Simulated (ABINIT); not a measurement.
Ga2O3 (R-3c), treated twice.

It takes space group R-3c (No. 167, trigonal). The conventional cell has a = 4.997 Å, b = 4.997 Å, c = 13.451 Å, α = 90.00°, β = 90.00°, γ = 120.00°. Nearest to Ga lie 6 O at 1.93 to 2.08 Å. Nearest to O lie 4 Ga at 1.93 to 2.08 Å. Farther neighbours and most contacts between anions are not listed.

```
Ga O
1.0
     2.49870    1.44262    4.48355
    -2.49870    1.44262    4.48355
     0.00000   -2.88525    4.48355
Ga O
4 6
Direct
  0.85559 0.85559 0.85559
  0.64441 0.64441 0.64441
  0.14441 0.14441 0.14441
  0.35559 0.35559 0.35559
  0.75000 0.44683 0.05317
  0.44683 0.05317 0.75000
  0.05317 0.75000 0.44683
  0.25000 0.55317 0.94683
  0.94683 0.25000 0.55317
  0.55317 0.94683 0.25000
```

The cell and positions are those that the Materials Project relaxed with its own functionals (PBE, PBE+U or r2SCAN), kept fixed. This is not the form that Ga2O3 usually takes at ambient conditions.

The first (ABINIT, G0W0 on PBE, norm-conserving files, 2×2×2 mesh, 115 bands, screening to 50.3 eV, Godby-Needs plasmon pole) moved the gap on the mesh from 2.96 eV to 4.35 eV.

What gap does the second give (ABINIT, G0W0 on PBE, norm-conserving files, 2×2×2 mesh, 148 bands, screening to 68.6 eV, Godby-Needs plasmon pole)?

4.20 eV, that is −0.14 eV from the first. More bands and a higher cutoff deepen the correlation part, unequally for the two edges.

A denser mesh or path gives a starting gap of 2.82 eV: the GW mesh misses a band edge, so its gaps are not the fundamental one.

The 2×2×2 mesh is coarse for this cell, which bears on the long-range parts of exchange and screening.

Wall times in the study that this comes from, which may hold more runs than are used here (ABINIT, PBE, Ga2O3, 10 atoms, cutoff 45 Ha), all on 4 MPI ranks of Arm Neoverse V1, shared host:

| run | k-mesh | bands | screening cutoff | frequencies | wall time |
| --- | --- | --- | --- | --- | --- |
| SCF | 4×4×4 | – | – | – | 2.7 min |
| states at fixed density | 2×2×2 | 555 | – | – | 9.5 min |
| screening | 2×2×2 | 115 | 1.9 Ha | plasmon pole | 58 s |
| G0W0 self-energy | 2×2×2 | 115 | 1.9 Ha | plasmon pole | 12 s |
| screening | 2×2×2 | 148 | 2.5 Ha | plasmon pole | 93 s |
| G0W0 self-energy | 2×2×2 | 148 | 2.5 Ha | plasmon pole | 13 s |

Each time is that of one step. Some steps read the files of earlier runs, which need not all be listed here.

[Paths, hosts, dates, memory and timing lines, banners, echoed tables and standing remarks are left out of the program output.]

[Logs are printed without paths, hosts, clocks, repeated set-up lines and the standing remarks that a program may print on its own settings, such as how far it seeks lower states.]

[Runs of the session that timed out or met a known fault of the program may be left out.]

[Hosts, paths, dates, database ids (printed as entryN), source tags and the programs' standing remarks are cut or masked in the printed files.]

[G0W0 gaps are taken among the corrected bands and points alone; a level outside them can change the order at an edge.]

[Where the unnamed code stands beside ABINIT at settings called matched, ABINIT's density can come from a denser mesh and the files from another edition; pairs whose starting gaps differed by over 0.03 eV were left out, so agreement reads better than it is.]
